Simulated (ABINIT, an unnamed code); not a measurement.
# CaCd2P2 (P-3m1): G0W0 on several meshes in ABINIT, part 2 of 2

Aim: the GW shift of CaCd2P2 (P-3m1) against the k mesh.

ABINIT 10.8.3; LDA and many-body steps on it, plane waves. Known limits of the many-body steps: not at the basis limit; mesh may overstate the screening; no spin-orbit coupling; coarse k mesh.

So far. Step 4 (3×3×2): The gap on the mesh goes from 0.68 eV to 1.38 eV, a correction of +0.70 eV. Step 5 (Empty states on the mesh, 6×6×4 mesh, 181 bands): On this mesh the gap is 0.685 eV.

**6. Screening, 6×6×4 mesh, 165 bands, screening to 141.5 eV**

This step: RPA screening on LDA, plane waves, norm-conserving pseudopotentials.

Input file run.abi:

```
acell 3*1.0 Angstrom
rprim 
  4.277000000008 -0.000000000002 0.000000000000
  -2.138500000002 3.703990651994 0.000000000000
  0.000000000000 0.000000000000 7.031000000000
ntypat 3
znucl 20 48 15
natom 5
typat 1 2 2 3 3
xred 
  0.000000000000 0.000000000000 0.000000000000
  0.333333333333 0.666666666667 0.636900000000
  0.666666666667 0.333333333333 0.363100000000
  0.333333333333 0.666666666667 0.240500000000
  0.666666666667 0.333333333333 0.759500000000
pp_dirpath "pseudos"
pseudos "Ca.upf, Cd.upf, P.upf"
ecut 47
ngkpt 6 6 4
nshiftk 1
shiftk 0 0 0
kptopt 1
chksymbreak 0
istwfk *1
occopt 1
irdwfk 1
optdriver 3
nband 165
ecuteps 5.2
inclvkb 2
awtr 1
symchi 1
indata_prefix "in"
outdata_prefix "out"
tmpdata_prefix "tmp"
```

Command:

```sh
$ OMP_NUM_THREADS=1 mpirun -n 8 abinit run.abi > log
```

Numbers of over 12 decimals in the logs are rounded to 6 here.

Output:

```text
.Version 10.8.3 of ABINIT. v10.8.2 released Aug 2026.

 Symmetries : space group P-3 m 1 (#164); Bravais hP (primitive hexag.)
[... echo of the input left out ...]
== DATASET  1 ==================================================================
-   mpi_nproc: 8, omp_nthreads: 1 (-1 if OMP is not activated)

--- !DatasetInfo
iteration_state: {dtset: 1, }
dimensions: {natom: 5, nkpt: 24, mband: 165, nsppol: 1, nspinor: 1, nspden: 1, mpw: 11634, }
cutoff_energies: {ecut:  47.0, pawecutdg:  -1.0, }
electrons: {nelect:   6.00000000E+01, charge:   0.00000000E+00, occopt:   1.00000000E+00, tsmear:   1.00000000E-02, }

 SCREENING: Calculation of the susceptibility and dielectric matrices

 Based on a program developped by R.W. Godby, V. Olevano, G. Onida, and L. Reining.
 Incorporated in ABINIT by V. Olevano, G.-M. Rignanese, and M. Torrent.
.Using double precision arithmetic ; gwpc =  8

[... cell and pseudopotentials left out ...]
--------------------------------------------------------------------------------

 ==== K-mesh for the wavefunctions ====
 Number of points in the irreducible wedge :    24
[... list of points left out ...]
 Together with 12 symmetry operations and time-reversal symmetry
 yields   144 points in the full Brillouin Zone.

 ==== Q-mesh for the screening function ====
 Number of points in the irreducible wedge :    24
[... list of points left out ...]
 Together with 12 symmetry operations and time-reversal symmetry
 yields   144 points in the full Brillouin Zone.

 setmesh: FFT mesh size selected  =    30x   30x   60
          total number of points  =        54000

 vcoul_init : cutoff-mode = AUXILIARY_FUNCTION
 q-points for optical limit:   1
     1)      0.000010    0.000020    0.000030

- screening: taking advantage of time-reversal symmetry
- Maximum band index for partially occupied states nbvw = 30
- Remaining bands to be divided among processors   nbcw = 135
- Number of bands treated by each node ~16

 Number of electrons calculated from density =   60.0000; Expected =   60.0000
 average of density, n =  0.079823
 r_s =    1.4408
 omega_plasma =   27.2533 [eV]

 calculating chi0 at frequencies [eV] :
  1    0.000000E+00    0.000000E+00
  2    0.000000E+00    2.725334E+01

--------------------------------------------------------------------------------
  q-point number  1        q = ( 0.000000, 0.000000, 0.000000) [r.l.u.]
--------------------------------------------------------------------------------
[... chi0 elements left out ...]
 For q-point:  0.000010 0.000020 0.000030
  dielectric constant =  17.3272
  dielectric constant without local fields =  18.9975

  Average fulfillment of the sum rule on Im[epsilon] for q-point    1 :     56.80  [%]
[... wings left out ...]
  q-point number  2        q = ( 0.166667, 0.000000, 0.000000) [r.l.u.]
--------------------------------------------------------------------------------
[... chi0 elements left out ...]
  Average fulfillment of the sum rule on Im[epsilon] for q-point    2 :     66.93  [%]

 [... 22 further q-points ...]
```

This step gave:

| Item | Value |
| --- | --- |
| ε∞ with local fields, on this mesh, along the program's q direction | 17.33 |
| the same without local fields | 19.00 |
| plasma frequency | 27.25 eV |
| plane waves in the screening matrix | 391 |

**7. 6×6×4**

This step: G0W0 on LDA, plane waves, norm-conserving pseudopotentials.

run.abi, as its differences from that of step 6:

```diff
@@ -26,8 +26,15 @@
 irdwfk 1
-optdriver 3
+optdriver 4
 nband 165
+gwcalctyp 0
+ecutsigx 47
+symsigma 1
+nkptgw 1
+kptgw 
+  0.0000000000 0.0000000000 0.0000000000
+bdgw 
+  29 32
 ecuteps 5.2
-inclvkb 2
-awtr 1
-symchi 1
+irdscr 1
+ppmodel 1
 indata_prefix "in"
```

Output:

```text
.Version 10.8.3 of ABINIT. v10.8.2 released Aug 2026.

 Symmetries : space group P-3 m 1 (#164); Bravais hP (primitive hexag.)
[... echo of the input left out ...]
== DATASET  1 ==================================================================
-   mpi_nproc: 8, omp_nthreads: 1 (-1 if OMP is not activated)

--- !DatasetInfo
iteration_state: {dtset: 1, }
dimensions: {natom: 5, nkpt: 24, mband: 165, nsppol: 1, nspinor: 1, nspden: 1, mpw: 11634, }
cutoff_energies: {ecut:  47.0, pawecutdg:  -1.0, }
electrons: {nelect:   6.00000000E+01, charge:   0.00000000E+00, occopt:   1.00000000E+00, tsmear:   1.00000000E-02, }

 SIGMA: Calculation of the GW corrections

 Based on a program developped by R.W. Godby, V. Olevano, G. Onida, and L. Reining.
 Incorporated in ABINIT by V. Olevano, G.-M. Rignanese, and M. Torrent.
.Using double precision arithmetic ; gwpc =  8

[... cell and pseudopotentials left out ...]
--------------------------------------------------------------------------------

 ==== K-mesh for the wavefunctions ====
 Number of points in the irreducible wedge :    24
[... list of points left out ...]
 Together with 12 symmetry operations and time-reversal symmetry
 yields   144 points in the full Brillouin Zone.

 ==== Q-mesh for screening function ====
 Number of points in the irreducible wedge :    24
[... list of points left out ...]
 Together with 12 symmetry operations and time-reversal symmetry
 yields   144 points in the full Brillouin Zone.

 vcoul_init : cutoff-mode = AUXILIARY_FUNCTION
 q-points for optical limit:   1
     1)      0.000010    0.000020    0.000030
 setmesh: FFT mesh size selected  =    45x   45x   81
          total number of points  =       164025

 Number of electrons calculated from density =   60.0000; Expected =   60.0000
[...]
number of k-points in IBZ                          24
 number of q-points in IBZ                          24
 number of symmetry operations                      12
 number of k-points in BZ                          144
 number of q-points in BZ                          144
 number of frequencies for dSigma/dE                 9
 frequency step for dSigma/dE [eV]                0.25
 number of omega for Sigma on real axis              0
 max omega for Sigma on real axis  [eV]           0.00
 zcut for avoiding poles [eV]                     0.10

 EPSILON^-1 parameters (SCR file):
 dimension of the eps^-1 matrix on file            391
 dimension of the eps^-1 matrix used               391
 number of plane-waves for wavefunctions         11585
 number of bands                                   165
 number of q-points in IBZ                          24
 number of frequencies                               2
 number of real frequencies                          1
 number of imag frequencies                          1

 matrix elements of self-energy operator (all in [eV])

 Perturbative Calculation

--- !SelfEnergy_ee
iteration_state: {dtset: 1, }
kpoint     : [   0.000,    0.000,    0.000, ]
spin       : 1
KS_gap     :    0.685
QP_gap     :    1.438
Delta_QP_KS:    0.753
data: !SigmaeeData |
     Band     E0 <VxcDFT>   SigX SigC(E0)      Z dSigC/dE  Sig(E)    E-E0       E
       29   6.895 -13.207 -14.823   1.075   0.779  -0.283 -13.629  -0.422   6.473
       30   6.895 -13.207 -14.823   1.075   0.779  -0.283 -13.629  -0.422   6.473
       31   7.580 -11.063  -7.129  -3.517   0.794  -0.259 -10.732   0.332   7.911
       32   7.875 -12.634  -8.779  -3.219   0.795  -0.258 -12.129   0.505   8.380

== END DATASET(S) ==============================================================
================================================================================

 -outvars: echo values of variables after computation  --------
           etotal      0.0000000000E+00
            nband         165
             nkpt          24
          spgroup         164
 [... the other variables as echoed above ...]

 Calculation completed.
```

This step gave:

- G0W0 gap on the points computed: 1.438 eV
- starting gap on the mesh: 0.6846 eV
- k of the valence top: 0, 0, 0
- k of the conduction bottom: 0, 0, 0
- Z at the valence top: 0.779
- Z at the conduction bottom: 0.794
- least direct G0W0 gap on the computed points: 1.438 eV

Against G0W0 in ABINIT (3×3×2 mesh, 165 bands, screening to 141.5 eV, Godby-Needs plasmon pole), the gap moves by +0.053 eV.

**8. The runs together**

```tsv
run	mesh	bands	screening cutoff (eV)	DFT gap (eV)	gap on the mesh (eV)	direct (eV)	ε∞ used
3×3×2	3×3×2	165	141.5	0.685	1.385	1.385	50.43
6×6×4	6×6×4	165	141.5	0.685	1.438	1.438	17.33
```

**9. Outcome**

```yaml
3x3x2: 1.385 eV
6x6x4: 1.438 eV
known_limits: not at the basis limit; mesh may overstate the screening; no spin-orbit coupling; coarse k mesh
```

6×6×4: +0.053 eV against 3×3×2. Bands and cutoff are finite, so the gap is not at the basis limit. The miss can reach some tenths of an eV and take either sign; the mesh is an error of its own. In the G0W0 runs levels were corrected at 1 k point alone, so a gap called «on the mesh» is the least over those, and an edge elsewhere would be missed. The 3×3×2 mesh is coarse for this cell, which bears on the long-range parts of exchange and screening. For the LDA start: The RPA ε∞ on this mesh reaches over 25; with a narrow direct gap a coarse mesh can overstate it, and the correction is then too small. The many-body steps are scalar-relativistic: spin-orbit coupling is not in them.

[Paths, hosts, dates, memory and timing lines, banners, echoed tables and standing remarks are left out of the program output.]

[Logs are printed without paths, hosts, clocks, repeated set-up lines and the standing remarks that a program may print on its own settings, such as how far it seeks lower states.]

[Runs of the session that timed out or met a known fault of the program may be left out.]

[Hosts, paths, dates, database ids (printed as entryN), source tags and the programs' standing remarks are cut or masked in the printed files.]

[G0W0 gaps are taken among the corrected bands and points alone; a level outside them can change the order at an edge.]

[Where the unnamed code stands beside ABINIT at settings called matched, ABINIT's density can come from a denser mesh and the files from another edition; pairs whose starting gaps differed by over 0.03 eV were left out, so agreement reads better than it is.]
